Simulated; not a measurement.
# KCaF3, mode at q = (-0.5, -0.5, -0.5) of 97.0i cm⁻¹, pattern of space group no. 74: energy from the parent against largest atomic shift, fitted and tested on a withheld row

System: KCaF3, mode at q = (-0.5, -0.5, -0.5) of 97.0i cm⁻¹, pattern of space group no. 74, 2 K, 2 Ca and 6 F in the cell. Cell as run: a = 6.232, b = 6.232, c = 6.232 Å, angles 90.0, 60.0, 60.0°, 10 atoms. From the study “What KCaF3 (Pm-3m) distorts into”.

Method: DFT PBEsol, scalar-relativistic, plane waves, PAW; PAW set soft_1. Settings shared by all rows: cutoff 420 eV. Each path keeps the symmetry of its pattern, so a lower phase may lie along a pattern not tried.

Results; the value marked ? is withheld:

```csv
largest atomic shift (Å),energy from the parent (meV/atom)
0,0.00
0.04,-0.21
0.08,-0.83
0.14,-2.49
0.22,?
0.32,-11.01
0.45,-17.09
0.6,-17.39
```

Q: Choose a law, fit it, and give the withheld energy from the parent (largest atomic shift = 0.22 Å).

**Law.** Measured from the parent, where it is zero, the energy is expanded in even powers of the amplitude, as for a mode whose two signs are alike. In symbols, E = c2 u² + c4 u⁴ + c6 u⁶, with energy from the parent in meV/atom.

**Fit.** Least squares on 6 rows gives c2 = -131.387, c4 = 233.74 and c6 = -8.2206.

```csv
largest atomic shift (Å),computed,fit,computed − fit
0.04,-0.21,-0.210,0.000
0.08,-0.83,-0.831,0.001
0.14,-2.49,-2.485,-0.005
0.32,-11.01,-11.012,0.002
0.45,-17.09,-17.089,-0.001
0.6,-17.39,-17.390,0.000
```

The quadratic term is negative, so the parent is unstable along this mode; the fit's minimum lies at u = 0.534 Å, 18.7 meV/atom down.

**Prediction.** At largest atomic shift = 0.22 Å the law predicts -5.813 meV/atom. The computed value is -5.82 meV/atom, within one unit of its last digit of the prediction. The row lies between fitted rows, so this is an interpolation. The miss is of the size of the rounding of the printed values.

Wall times in the study that this comes from, which may hold more runs than are used here (PBEsol, KCaF3, cutoff 420 eV), all on 4 threads of Arm Neoverse V1, shared host:

| run | atoms | k-mesh | q-mesh | runs | wall time |
| --- | --- | --- | --- | --- | --- |
| SCF | 5 | 4×4×4 | – | 1 | 0.7 s |
| cell relaxation | 5 | 6×6×6 | – | 1 | 5 s |
| cell relaxation | 5 | 8×8×8 | – | 1 | 3.1 s |
| DFPT phonons and Raman tensors | 5 | 8×8×8 | – | 1 | 2.8 min |
| DFPT phonons | 5 | 8×8×8 | 4×4×4 | 3 | 12 to 13 min each |
| SCF | 5 | 8×8×8 | – | 2 | 1.6 to 1.9 s each |
| SCF | 10 | 6×6×6 | – | 24 | 3 to 9.4 s each |
| cell relaxation | 10 | 6×6×6 | – | 4 | 11 to 30 s each |
| DFPT phonons | 10 | 6×6×6 | – | 2 | 6.4 to 7.4 min each |

[Logs are printed without paths, hosts, clocks, repeated set-up lines and the standing remarks that a program may print on its own settings, such as how far it seeks lower states.]

[Hosts, paths, dates, database ids (printed as entryN), source tags and the programs' standing remarks are cut or masked in the printed files.]
